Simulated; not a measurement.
# Charge state 0 of O_i (6-fold void) in Na2MoO4 (Fd-3m)

Wanted: the geometry of O_i (6-fold void) at charge 0 in Na2MoO4 (Fd-3m), and the states that it brings. We take a cell of 56 host atoms with 1 O put in.

Program: an electronic-structure code. Level of theory: plane-wave PAW DFT, PBEsol; relaxation and single points of a defect supercell. Results are calculated unless marked as measured.

## (1) The structure

The cell holds 57 atoms: 16 Na, 8 Mo and 33 O. Cell: a = 9.086 Å, b = 9.086 Å, c = 9.086 Å, α = 90.0°, β = 90.0°, γ = 90.0°. It derives from Na2MoO4 (space group Fd-3m). Nearest the centre at fractional (0.397, 0.625, 0.353): O57 at 0.00 Å, O36 at 1.98 Å, O54 at 1.98 Å, Mo20 at 1.99 Å, Mo22 at 1.99 Å, O26 at 2.19 Å, O49 at 2.19 Å, O30 at 2.37 Å.

Screening for the image-charge correction: ε∞ = 2.94, ε0 = 6.43, from a response run on this crystal (DFPT, PBEsol) at that run's own cell.

The cell's shortest repeat is 9.1 Å.

## (2) Relaxing the atoms, PBEsol

Random displacements of about 0.05 Å break the site symmetry at the start, so that the relaxation can reach a distorted minimum if there is one. Forces are taken at one point at (¼, ¼, ¼).

q0.relax/input.yaml

```yaml
crystal:
  lattice:
    - [9.08573038, 0.0, 0.0]
    - [0.0, 9.08573038, 0.0]
    - [0.0, 0.0, 9.08573038]
  atoms:
    - { symbol: Na, position: [0.125, 0.125, 0.125] }
    - { symbol: Na, position: [0.125, 0.625, 0.625] }
    - { symbol: Na, position: [0.625, 0.125, 0.625] }
    - { symbol: Na, position: [0.625, 0.625, 0.125] }
    - { symbol: Na, position: [0.125, 0.375, 0.375] }
    - { symbol: Na, position: [0.125, 0.875, 0.875] }
    - { symbol: Na, position: [0.625, 0.375, 0.875] }
    - { symbol: Na, position: [0.625, 0.875, 0.375] }
    - { symbol: Na, position: [0.375, 0.375, 0.125] }
    - { symbol: Na, position: [0.375, 0.875, 0.625] }
    - { symbol: Na, position: [0.875, 0.375, 0.625] }
    - { symbol: Na, position: [0.875, 0.875, 0.125] }
    - { symbol: Na, position: [0.375, 0.125, 0.375] }
    - { symbol: Na, position: [0.375, 0.625, 0.875] }
    - { symbol: Na, position: [0.875, 0.125, 0.875] }
    - { symbol: Na, position: [0.875, 0.625, 0.375] }
    - { symbol: Mo, position: [0.0, 0.0, 0.5] }
    - { symbol: Mo, position: [0.0, 0.5, 0.0] }
    - { symbol: Mo, position: [0.5, 0.0, 0.0] }
    - { symbol: Mo, position: [0.5, 0.5, 0.5] }
    - { symbol: Mo, position: [0.25, 0.25, 0.75] }
    - { symbol: Mo, position: [0.25, 0.75, 0.25] }
    - { symbol: Mo, position: [0.75, 0.25, 0.25] }
    - { symbol: Mo, position: [0.75, 0.75, 0.75] }
    - { symbol: O, position: [0.36275759, 0.36275759, 0.86275759] }
    - { symbol: O, position: [0.36275759, 0.86275759, 0.36275759] }
    - { symbol: O, position: [0.86275759, 0.36275759, 0.36275759] }
    - { symbol: O, position: [0.86275759, 0.86275759, 0.86275759] }
    - { symbol: O, position: [0.38724241, 0.11275759, 0.11275759] }
    - { symbol: O, position: [0.38724241, 0.61275759, 0.61275759] }
    - { symbol: O, position: [0.88724241, 0.11275759, 0.61275759] }
    - { symbol: O, position: [0.88724241, 0.61275759, 0.11275759] }
    - { symbol: O, position: [0.11275759, 0.11275759, 0.38724241] }
    - { symbol: O, position: [0.11275759, 0.61275759, 0.88724241] }
    - { symbol: O, position: [0.61275759, 0.11275759, 0.88724241] }
    - { symbol: O, position: [0.61275759, 0.61275759, 0.38724241] }
    - { symbol: O, position: [0.11275759, 0.38724241, 0.11275759] }
    - { symbol: O, position: [0.11275759, 0.88724241, 0.61275759] }
    - { symbol: O, position: [0.61275759, 0.38724241, 0.61275759] }
    - { symbol: O, position: [0.61275759, 0.88724241, 0.11275759] }
    - { symbol: O, position: [0.13724241, 0.13724241, 0.86275759] }
    - { symbol: O, position: [0.13724241, 0.63724241, 0.36275759] }
    - { symbol: O, position: [0.63724241, 0.13724241, 0.36275759] }
    - { symbol: O, position: [0.63724241, 0.63724241, 0.86275759] }
    - { symbol: O, position: [0.13724241, 0.36275759, 0.63724241] }
    - { symbol: O, position: [0.13724241, 0.86275759, 0.13724241] }
    - { symbol: O, position: [0.63724241, 0.36275759, 0.13724241] }
    - { symbol: O, position: [0.63724241, 0.86275759, 0.63724241] }
    - { symbol: O, position: [0.38724241, 0.38724241, 0.38724241] }
    - { symbol: O, position: [0.38724241, 0.88724241, 0.88724241] }
    - { symbol: O, position: [0.88724241, 0.38724241, 0.88724241] }
    - { symbol: O, position: [0.88724241, 0.88724241, 0.38724241] }
    - { symbol: O, position: [0.36275759, 0.13724241, 0.63724241] }
    - { symbol: O, position: [0.36275759, 0.63724241, 0.13724241] }
    - { symbol: O, position: [0.86275759, 0.13724241, 0.13724241] }
    - { symbol: O, position: [0.86275759, 0.63724241, 0.63724241] }
    - { symbol: O, position: [0.397476, 0.625, 0.352524] }
  host:
    repeats: [1, 1, 1]
    atoms:
      - { symbol: Na, position: [0.125, 0.125, 0.125] }
      - { symbol: Na, position: [0.125, 0.625, 0.625] }
      # ... 54 more atoms of the perfect host
basis:
  ecutwfc: 420
  xc_grid: 2
hamiltonian:
  xc: pbesol
kpoints:
  mp_grid: { grid: [1, 1, 1], shift: [0.25, 0.25, 0.25] }
scf:
  occupations: { method: fixed }
  max_iter: 100
output:
  forces: true
  charged_corrections:
    epsilon: 2.94
    static_epsilon: 6.43
    defect_position: [0.397476, 0.625, 0.352524]
relax:
  f_tol: 0.02
  max_steps: 80
  random_displacement: { amplitude: 0.05, seed: 7894 }
checkpoint:
  write: "../q0.relax.run"
  compress: false
  write_wavefunctions: true
  write_every: 100000
```

Command:

```
> dft run input.yaml --threads 4 --pin off --max-ram 7536MiB --backend cpu --events-out ev --progress --plain --runs-dir out
```

Numbers of over 12 decimals in the logs are rounded to 6 here.

What it wrote:

```text
[... repeated set-up lines and file paths are left out, and long positions are rounded to six places ...]
Engine: dft, aarch64-unknown-linux-gnu
Pseudopotentials: kind: paw
Pseudopotential: Na, paw, valence charge 9, recommended cutoff 420 eV (normal), Na.paw
Pseudopotential: Mo, paw, valence charge 14, recommended cutoff 420 eV (normal), Mo.paw
Pseudopotential: O, paw, valence charge 6, recommended cutoff 420 eV (normal), O.paw
Functional definition: PBEsol
  exchange = pbesol_x
  correlation = pbesol_c
Crystal: 57 atoms, lattice volume = 750.032 Å³
Basis set: ecut = 420 eV, 14771 PW (Γ), exchange–correlation on 128×128×128 points (8 copies of the dense FFT grid, shifted against one another)
Bands: 284, of which v1, the nominal top of the filled ones, is band 227 counted from 1 (226 counted from 0)
Symmetry: 1 space group operations
k-points: 1
Non-local potential: Na, projectors of the file, l = 0: 3, l = 1: 2, l = 2: 1
Non-local potential: Mo, projectors of the file, l = 0: 3, l = 1: 2, l = 2: 2, l = 3: 1
Non-local potential: O, projectors of the file, l = 0: 2, l = 1: 2, l = 2: 1
PAW form: soft (Blöchl's): semilocal exchange-correlation on the pseudo side does not see the compensation charge
PAW frozen core: Na, regenerated for the run's functional, and the local potential with it (the file was generated under x = pbe(κ = 0.804, μ = 0.219515), c = pbe(β = 0.066725))
PAW frozen core: Mo, regenerated for the run's functional, and the local potential with it (the file was generated under x = pbe(κ = 0.804, μ = 0.219515), c = pbe(β = 0.066725))
PAW frozen core: O, regenerated for the run's functional, and the local potential with it (the file was generated under x = pbe(κ = 0.804, μ = 0.219515), c = pbe(β = 0.066725))
PAW one-centre angular grid: Na, 110 points (default); XC on 64 Gauss nodes
PAW one-centre angular grid: Mo, 590 points (default); XC on 64 Gauss nodes
PAW one-centre angular grid: O, 110 points (default); XC on 64 Gauss nodes
Initial density: superposition of atomic densities (neutral atoms: chi_scale 0, normalization atom), corrected by the library's trained network
Initial wavefunctions: pseudopotential atomic-orbital guess
Functional: x = pbesol(κ = 0.804, μ = 0.123457), c = pbesol(β = 0.046)
SCF iter   1: F=—  HF=-81327.592442 eV  |F-HF|=—  |Δ(HF+E_count)|=         —  Δρ=2.54e-2  dr2=3.30e0  ethr=1.77e-3  ⟨swp⟩=5.0  Hψ=836  notcnv=0  defer=50
preconditioner: auto → Resta (q_TF=auto, 2.509 Å⁻¹)  ε∞=3.7  [insulator: Δε(μ)=0.108 eV  Ē_g=15.710 eV  n_scr=202 (ndim 8)  ℏωp=25.7 eV  f_vac=0.053  ε∞_Penn≈3.7]
SCF iter   2: F=—  HF=-81327.535223 eV  |F-HF|=—  |Δ(HF+E_count)|=   5.72e-2  Δρ=3.37e-2  dr2=4.73e0  ethr=7.28e-4  ⟨swp⟩=3.0  Hψ=442  notcnv=0  defer=50
SCF iter   3: F=—  HF=-81327.167129 eV  |F-HF|=—  |Δ(HF+E_count)|=   3.68e-1  Δρ=2.33e-2  dr2=2.86e0  ethr=7.28e-4  ⟨swp⟩=2.0  Hψ=308  notcnv=0  defer=54
SCF iter   4: F=—  HF=-81327.085417 eV  |F-HF|=—  |Δ(HF+E_count)|=   8.17e-2  Δρ=2.04e-2  dr2=1.70e0  ethr=6.31e-4  ⟨swp⟩=2.0  Hψ=237  notcnv=0  defer=50
SCF iter   5: F=—  HF=-81327.014086 eV  |F-HF|=—  |Δ(HF+E_count)|=   7.13e-2  Δρ=1.85e-2  dr2=1.18e0  ethr=3.74e-4  ⟨swp⟩=2.0  Hψ=235  notcnv=0  defer=50
SCF iter   6: F=—  HF=-81327.024500 eV  |F-HF|=—  |Δ(HF+E_count)|=   1.04e-2  Δρ=2.48e-2  dr2=1.67e0  ethr=2.59e-4  ⟨swp⟩=2.0  Hψ=235  notcnv=0  defer=50
SCF iter   7: F=—  HF=-81327.017455 eV  |F-HF|=—  |Δ(HF+E_count)|=   7.04e-3  Δρ=2.27e-2  dr2=1.65e0  ethr=2.59e-4  ⟨swp⟩=2.0  Hψ=235  notcnv=0  defer=50
SCF iter   8: F=—  HF=-81326.995090 eV  |F-HF|=—  |Δ(HF+E_count)|=   2.24e-2  Δρ=2.42e-2  dr2=1.79e0  ethr=2.59e-4  ⟨swp⟩=1.0  Hψ=303  notcnv=0  defer=54
SCF iter   9: F=—  HF=-81326.970379 eV  |F-HF|=—  |Δ(HF+E_count)|=   2.47e-2  Δρ=1.39e-2  dr2=5.23e-1  ethr=2.59e-4  ⟨swp⟩=2.0  Hψ=236  notcnv=0  defer=50
SCF iter  10: F=—  HF=-81326.967188 eV  |F-HF|=—  |Δ(HF+E_count)|=   3.19e-3  Δρ=1.46e-2  dr2=6.40e-1  ethr=1.15e-4  ⟨swp⟩=1.0  Hψ=235  notcnv=0  defer=49
SCF iter  11: F=—  HF=-81326.970082 eV  |F-HF|=—  |Δ(HF+E_count)|=   2.89e-3  Δρ=2.17e-2  dr2=1.60e0  ethr=1.15e-4  ⟨swp⟩=1.0  Hψ=235  notcnv=0  defer=49  recentre
SCF iter  12: F=—  HF=-81326.959858 eV  |F-HF|=—  |Δ(HF+E_count)|=   1.02e-2  Δρ=1.71e-2  dr2=1.06e0  ethr=1.15e-4  ⟨swp⟩=1.0  Hψ=235  notcnv=0  defer=49
SCF iter  13: F=—  HF=-81326.961982 eV  |F-HF|=—  |Δ(HF+E_count)|=   2.12e-3  Δρ=1.23e-2  dr2=3.35e-1  ethr=1.15e-4  ⟨swp⟩=1.0  Hψ=235  notcnv=0  defer=49
SCF iter  14: F=—  HF=-81326.961851 eV  |F-HF|=—  |Δ(HF+E_count)|=   1.30e-4  Δρ=2.10e-2  dr2=1.51e0  ethr=7.37e-5  ⟨swp⟩=1.0  Hψ=235  notcnv=0  defer=49  recentre
SCF iter  15: F=—  HF=-81326.958992 eV  |F-HF|=—  |Δ(HF+E_count)|=   2.86e-3  Δρ=1.02e-2  dr2=2.62e-1  ethr=7.37e-5  ⟨swp⟩=1.0  Hψ=235  notcnv=0  defer=49
SCF iter  16: F=—  HF=-81326.962664 eV  |F-HF|=—  |Δ(HF+E_count)|=   3.67e-3  Δρ=2.39e-2  dr2=1.36e0  ethr=5.77e-5  ⟨swp⟩=1.0  Hψ=235  notcnv=0  defer=49  recentre
SCF iter  17: F=—  HF=-81326.960062 eV  |F-HF|=—  |Δ(HF+E_count)|=   2.60e-3  Δρ=2.09e-2  dr2=1.19e0  ethr=5.77e-5  ⟨swp⟩=1.0  Hψ=235  notcnv=0  defer=49
SCF iter  18: F=—  HF=-81326.959958 eV  |F-HF|=—  |Δ(HF+E_count)|=   1.04e-4  Δρ=2.04e-2  dr2=1.21e0  ethr=5.77e-5  ⟨swp⟩=1.0  Hψ=235  notcnv=0  defer=49
SCF iter  19: F=—  HF=-81326.960407 eV  |F-HF|=—  |Δ(HF+E_count)|=   4.48e-4  Δρ=1.19e-2  dr2=3.21e-1  ethr=5.77e-5  ⟨swp⟩=1.0  Hψ=235  notcnv=0  defer=49
SCF iter  20: F=—  HF=-81326.958374 eV  |F-HF|=—  |Δ(HF+E_count)|=   2.03e-3  Δρ=5.44e-3  dr2=9.96e-2  ethr=5.77e-5  ⟨swp⟩=1.0  Hψ=235  notcnv=0  defer=49
SCF iter  21: F=—  HF=-81326.958485 eV  |F-HF|=—  |Δ(HF+E_count)|=   1.11e-4  Δρ=7.76e-3  dr2=1.86e-1  ethr=2.19e-5  ⟨swp⟩=1.0  Hψ=235  notcnv=0  defer=49
SCF iter  22: F=—  HF=-81326.958783 eV  |F-HF|=—  |Δ(HF+E_count)|=   2.98e-4  Δρ=8.97e-3  dr2=1.75e-1  ethr=2.19e-5  ⟨swp⟩=1.0  Hψ=235  notcnv=0  defer=49
SCF iter  23: F=—  HF=-81326.958707 eV  |F-HF|=—  |Δ(HF+E_count)|=   7.57e-5  Δρ=1.33e-2  dr2=3.81e-1  ethr=2.19e-5  ⟨swp⟩=1.0  Hψ=235  notcnv=0  defer=49
SCF iter  24: F=—  HF=-81326.958450 eV  |F-HF|=—  |Δ(HF+E_count)|=   2.57e-4  Δρ=6.15e-3  dr2=8.72e-2  ethr=2.19e-5  ⟨swp⟩=1.0  Hψ=235  notcnv=0  defer=49
SCF iter  25: F=—  HF=-81326.958318 eV  |F-HF|=—  |Δ(HF+E_count)|=   1.32e-4  Δρ=3.09e-4  dr2=2.02e-4  ethr=1.92e-5  ⟨swp⟩=1.0  Hψ=235  notcnv=0  defer=49
SCF iter  26: F=—  HF=-81326.966206 eV  |F-HF|=—  |Δ(HF+E_count)|=   7.89e-3  Δρ=1.69e-4  dr2=1.20e-4  ethr=4.45e-8  ⟨swp⟩=2.0  Hψ=503  notcnv=0  defer=49
[...]
[... the SCF cycles and remarks between the steps are left out from here to the last step ...]
relax step   2: F+E_penalty+E_count = -81329.45165848 eV  Δ(F+E_penalty+E_count) = -2.485e0 eV  max|allowed force component| = 1.709e0 eV/Å  Δτ_max = 0.1998 Å  (37 SCF iters, dr2 threshold 1.00e-4 eV, accepted)
relax step   3: F+E_penalty+E_count = -81329.95892879 eV  Δ(F+E_penalty+E_count) = -5.073e-1 eV  max|allowed force component| = 1.560e0 eV/Å  Δτ_max = 0.2000 Å  (17 SCF iters, dr2 threshold 1.00e-4 eV, accepted)
relax step   4: F+E_penalty+E_count = -81330.35707790 eV  Δ(F+E_penalty+E_count) = -3.981e-1 eV  max|allowed force component| = 2.137e0 eV/Å  Δτ_max = 0.1947 Å  (10 SCF iters, dr2 threshold 1.00e-4 eV, accepted)
relax step   5: F+E_penalty+E_count = -81330.80239094 eV  Δ(F+E_penalty+E_count) = -4.453e-1 eV  max|allowed force component| = 2.133e0 eV/Å  Δτ_max = 0.1948 Å  (8 SCF iters, dr2 threshold 1.00e-4 eV, accepted)
relax step   6: F+E_penalty+E_count = -81331.32467079 eV  Δ(F+E_penalty+E_count) = -5.223e-1 eV  max|allowed force component| = 1.443e0 eV/Å  Δτ_max = 0.1963 Å  (7 SCF iters, dr2 threshold 1.00e-4 eV, accepted)
relax step   7: F+E_penalty+E_count = -81331.86979724 eV  Δ(F+E_penalty+E_count) = -5.451e-1 eV  max|allowed force component| = 1.769e0 eV/Å  Δτ_max = 0.1952 Å  (7 SCF iters, dr2 threshold 1.00e-4 eV, accepted)
relax step   8: F+E_penalty+E_count = -81331.96885540 eV  Δ(F+E_penalty+E_count) = -9.906e-2 eV  max|allowed force component| = 3.026e0 eV/Å  Δτ_max = 0.1961 Å  (7 SCF iters, dr2 threshold 1.00e-4 eV, accepted)
relax step   9: F+E_penalty+E_count = -81332.25940270 eV  Δ(F+E_penalty+E_count) = -2.905e-1 eV  max|allowed force component| = 6.364e-1 eV/Å  Δτ_max = 0.1250 Å  (7 SCF iters, dr2 threshold 1.00e-4 eV, accepted)
relax step  10: F+E_penalty+E_count = -81332.38275861 eV  Δ(F+E_penalty+E_count) = -1.234e-1 eV  max|allowed force component| = 2.681e-1 eV/Å  Δτ_max = 0.2000 Å  (8 SCF iters, dr2 threshold 2.53e-5 eV, accepted)
relax step  11: F+E_penalty+E_count = -81332.42620394 eV  Δ(F+E_penalty+E_count) = -4.345e-2 eV  max|allowed force component| = 5.183e-1 eV/Å  Δτ_max = 0.1076 Å  (8 SCF iters, dr2 threshold 4.49e-6 eV, accepted)
relax step  12: F+E_penalty+E_count = -81332.45426050 eV  Δ(F+E_penalty+E_count) = -2.806e-2 eV  max|allowed force component| = 2.757e-1 eV/Å  Δτ_max = 0.0973 Å  (7 SCF iters, dr2 threshold 4.77e-5 eV, accepted)
relax step  13: F+E_penalty+E_count = -81332.46885088 eV  Δ(F+E_penalty+E_count) = -1.459e-2 eV  max|allowed force component| = 2.902e-2 eV/Å  Δτ_max = 0.0418 Å  (7 SCF iters, dr2 threshold 2.15e-5 eV, accepted)
relax step  14: F+E_penalty+E_count = -81332.46885368 eV  Δ(F+E_penalty+E_count) = -2.792e-6 eV  max|allowed force component| = 2.915e-2 eV/Å  Δτ_max = 0.0000 Å  (5 SCF iters, accepted)
SCF iter   1: F=—  HF=-81332.463780 eV  |F-HF|=—  |Δ(HF+E_count)|=         —  Δρ=1.12e-3  dr2=2.85e-3  ethr=9.73e-6  ⟨swp⟩=5.0  Hψ=566  notcnv=0  defer=55
SCF iter   2: F=—  HF=-81332.463283 eV  |F-HF|=—  |Δ(HF+E_count)|=   4.97e-4  Δρ=5.81e-4  dr2=8.01e-4  ethr=6.27e-7  ⟨swp⟩=2.0  Hψ=482  notcnv=0  defer=55
SCF iter   3: F=—  HF=-81332.463171 eV  |F-HF|=—  |Δ(HF+E_count)|=   1.12e-4  Δρ=2.78e-4  dr2=4.46e-4  ethr=1.76e-7  ⟨swp⟩=2.0  Hψ=411  notcnv=0  defer=52
SCF iter   4: F=—  HF=-81332.463096 eV  |F-HF|=—  |Δ(HF+E_count)|=   7.47e-5  Δρ=4.11e-5  dr2=1.07e-5  ethr=9.82e-8  ⟨swp⟩=2.0  Hψ=411  notcnv=0  defer=52
SCF iter   5: F=—  HF=-81332.469408 eV  |F-HF|=—  |Δ(HF+E_count)|=   6.31e-3  Δρ=3.69e-5  dr2=9.30e-6  ethr=2.36e-9  ⟨swp⟩=2.0  Hψ=451  notcnv=0  defer=52
SCF iter   6: F=—  HF=-81332.469408 eV  |F-HF|=—  |Δ(HF+E_count)|=   1.93e-7  Δρ=1.30e-5  dr2=8.77e-7  ethr=2.05e-9  ⟨swp⟩=2.0  Hψ=354  notcnv=0  defer=52
SCF iter   7: F=—  HF=-81332.469409 eV  |F-HF|=—  |Δ(HF+E_count)|=   7.81e-7  Δρ=6.86e-6  dr2=3.45e-7  ethr=1.93e-10  ⟨swp⟩=2.0  Hψ=411  notcnv=0  defer=52
SCF iter   8: F=-81332.469409 eV  HF=-81332.469409 eV  |F-HF|=1.81e-8  |Δ(HF+E_count)|=   2.33e-8  Δρ=2.56e-6  dr2=4.10e-8  ethr=2.20e-11  ⟨swp⟩=2.0  Hψ=926  notcnv=0
SCF 15 converged in 8 iterations: F = -81332.469409 eV  dr2 = 4.10e-8
relax step  15: F+E_penalty+E_count = -81332.46940860 eV  Δ(F+E_penalty+E_count) = -5.549e-4 eV  max|allowed force component| = 1.307e-2 eV/Å  Δτ_max = 0.0139 Å  (8 SCF iters, accepted)
NSCF: frozen V_eff on 1 k-points
the band table was solved once a step of the walk had ended and its energy, with any forces and stress, was formed, with the checks that follow a solve (1109 applications of the Hamiltonian). They found nothing against the state; [...]
SCF converged after 8 iterations
Free energy (F): -81332.469409 eV
Harris-Foulkes:  -81332.469409 eV  (|F-HF|=1.81e-8)
Internal energy: -81332.469409 eV  (E = F + TS)
E sigma→0 (E₀):  -81332.469409 eV
Fermi energy:    5.323566 eV
--- Per-component energies (eV) ---
  E_band       = -5524.053668
  E_kinetic    = 11198.494182
  E_local      = -41941.669206  (includes V_loc(G=0)·N_el)
  E_nonlocal   = 4591.369679
  E_hartree    = 14629.799898
  E_xc         = -4464.641669
  E_vxc        = -5688.010302  (∫ρ·V_xc dr)
  E_paw        = -34218.663329  (= ΣΔE_a)
  E_vpaw       = -2943.927960  (= ΣTr[D̂ρ^β])
  E_aug_tail   = 0.082352  (compensation charges beyond the density's cutoff)
  E_ewald      = -31130.955312
  E_core_change = 3.713996  (= ΣΔE_core)
  E_smearing   = -0.000000  (= −TS)
  E_closure    = -0.000000  (closes the sum)
  Σ components = -81332.469409   (vs F -81332.469409, Δ=0.00e0)
--- Forces (eV/Å), atoms counted from 1 ---
  atom   1  Na    -0.00077212     0.00010594     0.00039343
  atom   2  Na     0.00045222    -0.00039339     0.00094425
  [... 1 atom left out ...]
  atom   4  Na    -0.00071029    -0.00128606     0.00507998
  [... 15 atoms left out ...]
  atom  20  Mo     0.00429347     0.00836810    -0.01307419
  [... 1 atom left out ...]
  atom  22  Mo     0.00303382     0.00344986     0.00074670
  [... 3 atoms left out ...]
  atom  26  O     -0.00404627    -0.00080886    -0.00111514
  [... 3 atoms left out ...]
  atom  30  O      0.00475494    -0.00650436    -0.00045149
  [... 5 atoms left out ...]
  atom  36  O      0.00491867    -0.00568883     0.00511382
  [... 5 atoms left out ...]
  atom  42  O     -0.00085661    -0.00007865     0.00042756
  [... 6 atoms left out ...]
  atom  49  O      0.00194298     0.00103661     0.00329428
  [... 4 atoms left out ...]
  atom  54  O      0.00034468     0.00038298     0.00085610
  [... 2 atoms left out ...]
  atom  57  O     -0.01004030    -0.00012130    -0.00129745
  max |Σ_I F_I| component: 1.49e-4 eV/Å
--- Band table (eV) ---
  k-point 0: bands = ["-56.2594", "-55.8926", "-55.8702", "-55.8698", [... 276 left out ...] "14.3888", "14.4379", "14.5297", "14.7824"]
--- Relaxed structure (15 steps of the walk, 15 accepted, 0 SCFs on fresh bases) ---
  F+E_penalty+E_count = -81332.46940860 eV   max|allowed force component| = 1.307e-2 eV/Å
  atoms:
    - { symbol: Na, position: [0.122377, 0.125448, 0.125165] }
    - { symbol: Na, position: [0.120005, 0.623961, 0.626933] }
    [... 1 atom left out ...]
    - { symbol: Na, position: [0.627988, 0.628032, 0.103161] }
    [... 15 atoms left out ...]
    - { symbol: Mo, position: [0.489468, 0.494463, 0.506490] }
    [... 1 atom left out ...]
    - { symbol: Mo, position: [0.250035, 0.751829, 0.249130] }
    [... 3 atoms left out ...]
    - { symbol: O, position: [0.359474, 0.868458, 0.361231] }
    [... 3 atoms left out ...]
    - { symbol: O, position: [0.377286, 0.604404, 0.618603] }
    [... 5 atoms left out ...]
    - { symbol: O, position: [0.659811, 0.615555, 0.452040] }
    [... 5 atoms left out ...]
    - { symbol: O, position: [0.143510, 0.635030, 0.364187] }
    [... 6 atoms left out ...]
    - { symbol: O, position: [0.378647, 0.377271, 0.396547] }
    [... 4 atoms left out ...]
    - { symbol: O, position: [0.357952, 0.641391, 0.129745] }
    [... 2 atoms left out ...]
    - { symbol: O, position: [0.543926, 0.615825, 0.336219] }
```

It took 4.9 min on 4 threads of Arm Neoverse N1, shared host; peak memory 1.5 GiB; 19 min of CPU time.

Relaxation path:

| step | energy less that of the first step (eV) | largest force component (eV/Å) |
| --- | --- | --- |
| 1 | 0.0000 | 5.5041 |
| 2 | -2.4855 | 1.7088 |
| 3 | -2.9927 | 1.5596 |
| 4 | -3.3909 | 2.1367 |
| 5 | -3.8362 | 2.1329 |
| 6 | -4.3585 | 1.4429 |
| 7 | -4.9036 | 1.7694 |
| 8 | -5.0027 | 3.0261 |
| 9 | -5.2932 | 0.6364 |
| 10 | -5.4166 | 0.2681 |
| 11 | -5.4600 | 0.5183 |
| 12 | -5.4881 | 0.2757 |
| 13 | -5.5027 | 0.0290 |
| 14 | -5.5027 | 0.0291 |
| 15 | -5.5032 | 0.0131 |

The atoms that moved most (Å, from the sites as typed, ahead of the random displacement, the mean shift of all atoms taken out):

| atom | dx | dy | dz | length |
| --- | --- | --- | --- | --- |
| O57 | 1.331 | -0.080 | -0.152 | 1.342 |
| O36 | 0.427 | 0.028 | 0.585 | 0.725 |
| Na4 | 0.027 | 0.030 | -0.202 | 0.206 |
| Na16 | 0.162 | 0.030 | -0.067 | 0.177 |
| O39 | -0.123 | -0.088 | 0.039 | 0.156 |
| O49 | -0.078 | -0.088 | 0.081 | 0.143 |
| O30 | -0.090 | -0.073 | 0.049 | 0.126 |
| Mo20 | -0.096 | -0.047 | 0.055 | 0.120 |

The largest force component ends at 0.0131 eV/Å, within the tolerance of 0.02 eV/Å. The energy fell by 5.50 eV, counted from the randomly displaced start.

Neighbours of O57 at the end:

| atom | distance (Å) |
| --- | --- |
| O36 | 1.489 |
| Mo20 | 1.963 |
| Na4 | 2.254 |
| Na8 | 2.489 |
| O54 | 2.535 |
| O49 | 2.693 |
| O26 | 2.851 |
| O30 | 2.981 |

Among the atoms that came to bonding distance: O36–O57 1.49 Å (from 1.98).

(Part 1 of 2 ends here.)

[Logs are printed without paths, hosts, clocks, repeated set-up lines and the standing remarks that a program may print on its own settings, such as how far it seeks lower states.]

[Hosts, paths, dates, database ids (printed as entryN), source tags and the programs' standing remarks are cut or masked in the printed files.]

[A defect's name tells the site on which it was built; relaxed atoms can leave that site.]

[For some hosts the program warned that the k-mesh of the response run may be too coarse for force constants and the static dielectric constant; such warnings are not shown here.]
